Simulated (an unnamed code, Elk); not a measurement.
# Polarisability and absorbance of two-dimensional ZnBr2 (model structure), part 2 of 2

A sheet has no bulk dielectric constant, so the results for ZnBr2 (model structure) are given per area. The cell was made here by substitution or stacking, whether or not such a phase is known. The cell is first relaxed with the unnamed code.

Elk 11.2.3 (patched build); DFT, PBE, all-electron APW+lo, Dirac cores, scalar-relativistic bands, independent-particle optical response without local fields.

So far: Starting point; Relaxation.

## Step 3: Ground state

The self-consistent density comes first; it also tells whether there is a gap, which decides the occupations and the need for a Drude term.

This step: DFT, PBE, all-electron APW+lo, Dirac cores, scalar-relativistic bands, ground state (Elk 11.2.3 (patched build)).

The cell differs from the one that the last finished run ended in (c 29.575 → 19.009 Å).

The input, elk.in:

```
tasks
  0
  120

xctype
  20

nempty
  30

lorbcnd
  .true.

rgkmax
  7.0

swidth
  0.0018375

maxscl
  100

epsengy
  1e-05

sppath
  './'

avec
  7.177229296618 0.000000011248 0.000000000000
  3.588614638568 6.215662905281 0.000000000000
  0.000000000000 0.000000000000 35.921383457846

atoms
  2
  'Br.in'
  2
  0.666666666667 0.666666666667 0.421958424500   0.000 0.000 0.000
  0.333333333333 0.333333333333 0.578041575500   0.000 0.000 0.000
  'Zn.in'
  1
  1.000000000000 0.000000000000 0.500000000000   0.000 0.000 0.000

ngridk
  17 17 1
```

Launch:

```console
OMP_NUM_THREADS=4 elk
```

Numbers of over 12 decimals in the logs are rounded to 6 here.

What it wrote:

```text
┌─────────────────────────┐
│ Elk code version 11.2.3 │
└─────────────────────────┘

All units are atomic (Hartree, Bohr, etc.)

┌─────────────────────────────────────────────────┐
│ Ground-state run starting from atomic densities │
└─────────────────────────────────────────────────┘

Lattice vectors :
   7.177229297      0.1124800000E-07   0.000000000
   3.588614639       6.215662905       0.000000000
   0.000000000       0.000000000       35.92138346

Reciprocal lattice vectors :
  0.8754332700     -0.5054316323       0.000000000
 -0.1584203257E-08   1.010863267       0.000000000
   0.000000000       0.000000000      0.1749149031

Unit cell volume      :    1602.497382
Brillouin zone volume :   0.1547897777

Muffin-tin inner radius fraction :   0.1000000000E-01

Nuclei treated as point charges

Species : 1 (Br)
 parameters loaded from : Br.in
 name : bromine
 nuclear charge    :   -35.00000000
 electronic charge :    35.00000000
 atomic mass :    145656.0816
 muffin-tin radius :    2.400000000
 number of radial points in muffin-tin :    993
 inner part over the whole radius :   0.9934012010E-02
 number on inner part of muffin-tin    :    703
 approximate nuclear radius :   0.7858070945E-04
 number of mesh points to nuclear radius :    344
 atomic positions (lattice), magnetic fields (Cartesian) :
  1 :  -0.33333333 -0.33333333 -0.07804158    0.00000000  0.00000000  0.00000000
  2 :   0.33333333  0.33333333  0.07804158    0.00000000  0.00000000  0.00000000

Species : 2 (Zn)
 parameters loaded from : Zn.in
 name : zinc
 nuclear charge    :   -30.00000000
 electronic charge :    30.00000000
 atomic mass :    119233.3130
 muffin-tin radius :    2.400000000
 number of radial points in muffin-tin :    993
 inner part over the whole radius :   0.9843840322E-02
 number on inner part of muffin-tin    :    701
 approximate nuclear radius :   0.7484757725E-04
 number of mesh points to nuclear radius :    337
 atomic positions (lattice), magnetic fields (Cartesian) :
  1 :   0.00000000  0.00000000  0.00000000    0.00000000  0.00000000  0.00000000

Total number of atoms per unit cell :    3
Total muffin-tin volume :    173.7175074
 ratio of muffin-tin to unit cell volume :   0.1084042379

Spin treatment :
 spin-unpolarised

Number of Bravais lattice symmetries :   24
Number of crystal symmetries         :   12
Crystal has inversion symmetry
Real symmetric eigensolver will be used

k-point grid :     17    17     1
k-point offset :    0.000000000       0.000000000       0.000000000
k-point set is reduced with full crystal symmetry group
Total number of k-points :       33

Muffin-tin radius times maximum |G+k| :    7.000000000
 using average radius
Maximum |G+k| for APW functions       :    2.916666667
Maximum (1/2)|G+k|²                   :    4.253472222
Maximum |G| for potential and density :    12.00000000
Constant for pseudocharge density :    7
 order of it for each species :   14  14
 order of it for pair densities of each species (exact exchange by exxq0 0: 14) :   10  10
Radial integration step length :    1

G-vector grid sizes :     28    28   140
Number of G-vectors :    46811

Maximum angular momentum used for
 APW functions            :    8
 outer part of muffin-tin :    6
 inner part of muffin-tin :    2

Total nuclear charge    :   -100.0000000
Total core charge       :    48.00000000
Total valence charge    :    52.00000000
Total excess charge     :    0.000000000
Total electronic charge :    100.0000000

Effective Wigner radius, rₛ :    1.563998167

Number of empty states         :     90
Total number of valence states :    117
Total number of core states    :     48

Conduction state local-orbitals added automatically
Third-order local-orbitals added for an l without core states : F
Total number of local-orbitals :    194

Exchange-correlation functional :     20     0     0
 Perdew-Burke-Ernzerhof, Phys. Rev. Lett. 77, 3865 (1996)
 gradient requirement :    1
 generalised gradient approximation (GGA)

Smearing type :    3
 Fermi-Dirac
Smearing width :   0.1837500000E-02
Effective electronic temperature (K) :    580.2366081

Mixing type :    3
 Broyden mixing, J. Phys. A: Math. Gen. 17, L317 (1984)

Kohn-Sham potential initialised from atomic data

┌──────────────────────────────┐
│ Self-consistent loop started │
└──────────────────────────────┘

┌─────────────────┐
│ Loop number : 1 │
└─────────────────┘

Energies :
 Fermi                       :    -0.162899
 sum of occupied eigenvalues :     -4086.3160245088
 electron kinetic            :      7174.7713325812
 core electron kinetic       :      6487.8882406275
 Coulomb                     :     -13928.122097194
 Coulomb potential           :     -10927.941669274
 nuclear-nuclear             :      1604.3324155169
 electron-nuclear            :     -20142.111012600
 Hartree                     :      4609.6564998892
 Madelung                    :     -8464.1512625570
 xc potential                :     -333.14568781646
 exchange                    :     -251.34291760873
 correlation                 :     -4.882258
 electron entropic           :    -0.43094165123881E-11
 total energy                :     -7009.5759406236

Density of states at Fermi energy :   0.5477321886E-07
 (states/Hartree/unit cell)

Estimated indirect band gap :   0.1366238555
 from k-point 1 to k-point 1
Estimated direct band gap   :   0.1366238555
 at k-point 1

Charges :
 core                        :    48.00000000
 valence                     :    52.00000000
 interstitial                :    4.370058891
 muffin-tins (core leakage)
  species : 1 (Br)
   atom 1                    :    33.54083837     (  0.2269703858E-04)
   atom 2                    :    33.54083837     (  0.2269703858E-04)
  species : 2 (Zn)
   atom 1                    :    28.54826436     (  0.8360092716E-04)
 total in muffin-tins        :    95.62994111
 total calculated charge     :    99.99915118
 total charge                :    100.0000000
 error                       :   0.8488241942E-03

┌─────────────────┐
│ Loop number : 2 │
└─────────────────┘

Energies :
 Fermi                       :    -0.162821
 sum of occupied eigenvalues :     -4086.3174373186
 electron kinetic            :      7174.6920578979
 core electron kinetic       :      6487.8239037364
 Coulomb                     :     -13928.141177109
 Coulomb potential           :     -10927.824027515
 nuclear-nuclear             :      1604.3324155169
 electron-nuclear            :     -20142.266093985
 Hartree                     :      4609.7925013588
 Madelung                    :     -8464.2291633522
 xc potential                :     -333.18546770190
 exchange                    :     -251.34556402606
 correlation                 :     -4.882349
 electron entropic           :    -0.43098722780829E-11
 total energy                :     -7009.6770320794

Density of states at Fermi energy :   0.5477415938E-07
 (states/Hartree/unit cell)

Estimated indirect band gap :   0.1365711266
 from k-point 2 to k-point 1
Estimated direct band gap   :   0.1365764736
 at k-point 1

Charges :
 core                        :    48.00000000
 valence                     :    52.00000000
 interstitial                :    4.369538747
 muffin-tins (core leakage)
  species : 1 (Br)
   atom 1                    :    33.53927060     (  0.2270275995E-04)
   atom 2                    :    33.53927060     (  0.2270275995E-04)
  species : 2 (Zn)
   atom 1                    :    28.55192005     (  0.8351467743E-04)
 total in muffin-tins        :    95.63046125
 total calculated charge     :    99.99915090
 total charge                :    100.0000000
 error                       :   0.8490978675E-03

RMS change in Kohn-Sham potential (target) :   0.1662144084     (  0.1000000000E-05)
Absolute change in total energy (target)   :   0.1010914558     (  0.1000000000E-04)

[... 12 loops left out ...]

┌──────────────────┐
│ Loop number : 15 │
└──────────────────┘

Energies :
 Fermi                       :    -0.122055
 sum of occupied eigenvalues :     -4082.6227056749
 electron kinetic            :      7174.4425070570
 core electron kinetic       :      6487.1612477864
 Coulomb                     :     -13927.661910513
 Coulomb potential           :     -10923.598730878
 nuclear-nuclear             :      1604.3324155169
 electron-nuclear            :     -20145.489818835
 Hartree                     :      4613.4954928058
 Madelung                    :     -8465.8625450737
 xc potential                :     -333.46648185420
 exchange                    :     -251.38658985857
 correlation                 :     -4.884519
 electron entropic           :    -0.43227207768150E-11
 total energy                :     -7009.4905126703

Density of states at Fermi energy :   0.5477572872E-07
 (states/Hartree/unit cell)

Estimated indirect band gap :   0.1283877745
 from k-point 3 to k-point 9
Estimated direct band gap   :   0.1302283643
 at k-point 1

Charges :
 core                        :    48.00000000
 valence                     :    52.00000000
 interstitial                :    4.316471348
 muffin-tins (core leakage)
  species : 1 (Br)
   atom 1                    :    33.48632995     (  0.2286432985E-04)
   atom 2                    :    33.48632995     (  0.2286432985E-04)
  species : 2 (Zn)
   atom 1                    :    28.71086876     (  0.8090457368E-04)
 total in muffin-tins        :    95.68352865
 total calculated charge     :    99.99912454
 total charge                :    100.0000000
 error                       :   0.8754619850E-03

RMS change in Kohn-Sham potential (target) :   0.7399638776E-07 (  0.1000000000E-05)
Absolute change in total energy (target)   :   0.7268359695E-05 (  0.1000000000E-04)

Convergence targets achieved

┌──────────────────┐
│ Loop number : 16 │
└──────────────────┘

Energies :
 Fermi                       :    -0.122055
 sum of occupied eigenvalues :     -4082.6227058021
 electron kinetic            :      7174.4425072300
 core electron kinetic       :      6487.1612480987
 Coulomb                     :     -13927.661911788
 Coulomb potential           :     -10923.598730311
 nuclear-nuclear             :      1604.3324155169
 electron-nuclear            :     -20145.489821844
 Hartree                     :      4613.4954945388
 Madelung                    :     -8465.8625466327
 xc potential                :     -333.46648272150
 exchange                    :     -251.38658989354
 correlation                 :     -4.884519
 electron entropic           :    -0.43227211392103E-11
 total energy                :     -7009.4905138076

Density of states at Fermi energy :   0.5477572806E-07
 (states/Hartree/unit cell)

Estimated indirect band gap :   0.1283877530
 from k-point 3 to k-point 9
Estimated direct band gap   :   0.1302283456
 at k-point 1

Charges :
 core                        :    48.00000000
 valence                     :    52.00000000
 interstitial                :    4.316471268
 muffin-tins (core leakage)
  species : 1 (Br)
   atom 1                    :    33.48632993     (  0.2286432978E-04)
   atom 2                    :    33.48632993     (  0.2286432978E-04)
  species : 2 (Zn)
   atom 1                    :    28.71086886     (  0.8090457403E-04)
 total in muffin-tins        :    95.68352873
 total calculated charge     :    99.99912454
 total charge                :    100.0000000
 error                       :   0.8754620486E-03

┌──────────────────────────────┐
│ Self-consistent loop stopped │
└──────────────────────────────┘

Warning : the occupied levels lie far from the species files' linearisation energy :   0.4318374861

Wrote STATE.OUT
```

Hardware: 4 threads of Arm Neoverse V2, shared host.

This step gave:

| Item | Value |
| --- | --- |
| total energy | -7009 Ha |
| Fermi energy | -3.321 eV |
| DOS at the Fermi level | 2.01e-9 states/eV/cell |
| gap on the k-mesh | 3.494 eV |
| direct gap on the mesh | 3.544 eV |

There is a gap, 3.49 eV on this mesh (points off the mesh can give less), so no carriers' term is needed.

## Step 4: Independent particles

With the density converged, the vertical transitions are summed over the zone.

This step: DFT, PBE, all-electron APW+lo, Dirac cores, scalar-relativistic bands, independent-particle optical response without local fields (Elk 11.2.3 (patched build)).

elk.in, as its differences from that of step 3:

```diff
@@ -1,4 +1,7 @@
 tasks
-  0
-  120
+  121
+
+optcomp
+  1 1
+  3 3
 
@@ -17,9 +20,7 @@
 swidth
-  0.0018375
+  0.0073499
 
-maxscl
-  100
-
-epsengy
-  1e-05
+wplot
+  400 100 0
+  0.0 0.55124
```

Launch:

```console
OMP_NUM_THREADS=4 elk
```

What it wrote:

```text
┌─────────────────────────────────┐
│ Elk code version 11.2.3 started │
└─────────────────────────────────┘

Info(readinput): the functional depends on the density's gradient
 muffin-tin radial points multiplied by    2.00000
 (not where nrmtscf is given)

┌────────────────────┐
│ Current task : 121 │
└────────────────────┘

Info(findsymcrys): atomic basis shift (lattice) :
   0.000000000       0.000000000      0.5000000000
See GEOMETRY.OUT for new atomic positions

Info(dielectric):
 dielectric tensor written to EPSILON_ij.OUT
 optical conductivity written to SIGMA_ij.OUT
 for components
  i = 1, j = 1
  i = 3, j = 3

┌──────────────────┐
│ Elk code stopped │
└──────────────────┘
```

Hardware: 4 threads.

This step gave:

```
static polarisability along x : 1.945 Å
strongest absorbance peak     : 6.595 eV
peak absorbance               : 15.01 %
```

The absorbance of the free sheet, E ∥ x has structure finer than the step of the table below, so its rows give means over 0.5 eV, whole bins alone (the curve runs from 0 to 15.0 eV). Peaks (eV: height): 5.21: 10.9, 6.60: 15.0, 9.15: 12.6.

Values under the direct gap are tails of Lorentzian lines. Table of absorbance of the free sheet, E ∥ x by photon energy; means over each step:

```
photon energy (eV)  absorbance of the free sheet, E ∥ x (%)
               0.5                                  0.00329
               1.0                                   0.0131
               1.5                                   0.0320
               2.0                                   0.0654
               2.5                                    0.128
               3.0                                    0.266
               3.5                                    0.811
               4.0                                     2.61
               4.5                                     4.27
               5.0                                     8.55
               5.5                                     9.20
               6.0                                     9.37
               6.5                                     13.9
               7.0                                     11.5
               7.5                                     9.11
               8.0                                     11.6
               8.5                                     11.1
               9.0                                     12.0
               9.5                                     11.4
              10.0                                     11.1
              10.5                                     9.99
              11.0                                     8.33
              11.5                                     7.74
              12.0                                     7.40
              12.5                                     6.62
              13.0                                     6.03
              13.5                                     5.94
              14.0                                     5.65
              14.5                                     4.48
```

The Im polarisability per area, E ∥ x has structure finer than the step of the table below, so its rows give means over 0.5 eV, whole bins alone (the curve runs from 0 to 15.0 eV). Peaks (eV: height): 5.17: 3.72, 6.56: 4.25, 8.14: 2.75.

Values under the direct gap are tails of Lorentzian lines. The Im polarisability per area, E ∥ x by photon energy; means over each step:

```
photon energy (eV)  Im polarisability per area, E ∥ x (Å)
               0.5                                0.00951
               1.0                                 0.0201
               1.5                                 0.0330
               2.0                                 0.0510
               2.5                                 0.0797
               3.0                                  0.139
               3.5                                  0.362
               4.0                                   1.05
               4.5                                   1.56
               5.0                                   2.95
               5.5                                   2.91
               6.0                                   2.71
               6.5                                   3.92
               7.0                                   2.95
               7.5                                   2.10
               8.0                                   2.59
               8.5                                   2.32
               9.0                                   2.38
               9.5                                   2.13
              10.0                                   1.98
              10.5                                   1.67
              11.0                                   1.30
              11.5                                   1.15
              12.0                                   1.05
              12.5                                  0.893
              13.0                                  0.776
              13.5                                  0.736
              14.0                                  0.674
              14.5                                  0.509
```

The Re polarisability per area, E ∥ x by photon energy:

```
photon energy (eV)  Re polarisability per area, E ∥ x (Å)
               0.0                                   1.94
               0.5                                   1.96
               1.0                                   1.99
               1.5                                   2.06
               2.0                                   2.16
               2.5                                   2.32
               3.0                                   2.57
               3.5                                   3.02
               4.0                                   3.28
               4.5                                   3.37
               5.0                                   3.57
               5.5                                   1.69
               6.0                                   2.01
               6.5                                   1.43
               7.0                                 -0.412
               7.5                                  0.133
               8.0                                  0.369
               8.5                                 -0.230
               9.0                                 -0.155
               9.5                                 -0.681
              10.0                                 -0.675
              10.5                                  -1.05
              11.0                                 -0.965
              11.5                                 -0.903
              12.0                                 -0.855
              12.5                                 -0.867
              13.0                                 -0.785
              13.5                                 -0.735
              14.0                                 -0.816
              14.5                                 -0.763
```

## Step 5: Summary of results

```json
{
 "static polarisability along x": "1.94 Å",
 "strongest absorbance peak": "6.59 eV",
 "peak absorbance": "15.0 %"
}
```

At this level (PBE, independent particles) the ZnBr2 sheet has a static in-plane polarisability of 1.94 Å and absorbs 0.1 % of green light at normal incidence. In the base run the highest peak of the absorbance is 15.0 % of normally incident light, at 6.59 eV (E ∥ x, up to 15 eV). On the mesh the gap is 3.49 eV and the least direct gap 3.54 eV, so on this mesh the band edges lie at different points. Excitons and phonon-assisted transitions are missing, and so are local fields; PBE gaps are as a rule too small, which pulls the onset down and the polarisability up. The sum runs over mesh points, so small or evenly spaced maxima can still be ripples of the mesh. In the base run the cell is 19.0 Å high, and the in-plane polarisability is (ε − 1) times that height over 4π; a run in another cell uses its own height. The mesh misses the corner K of the hexagonal zone, so gaps read from it can be too wide where band edges lie there. Besides steps told in other documents, this task had 3 steps that ran out of time; those not told in a step above aren't shown.

[Machine, clock and banner lines and Python warnings are left out of the logs.]

[Logs are printed without paths, hosts, clocks, repeated set-up lines and the standing remarks that a program may print on its own settings, such as how far it seeks lower states.]

[Hosts, paths, dates, database ids (printed as entryN), source tags and the programs' standing remarks are cut or masked in the printed files.]
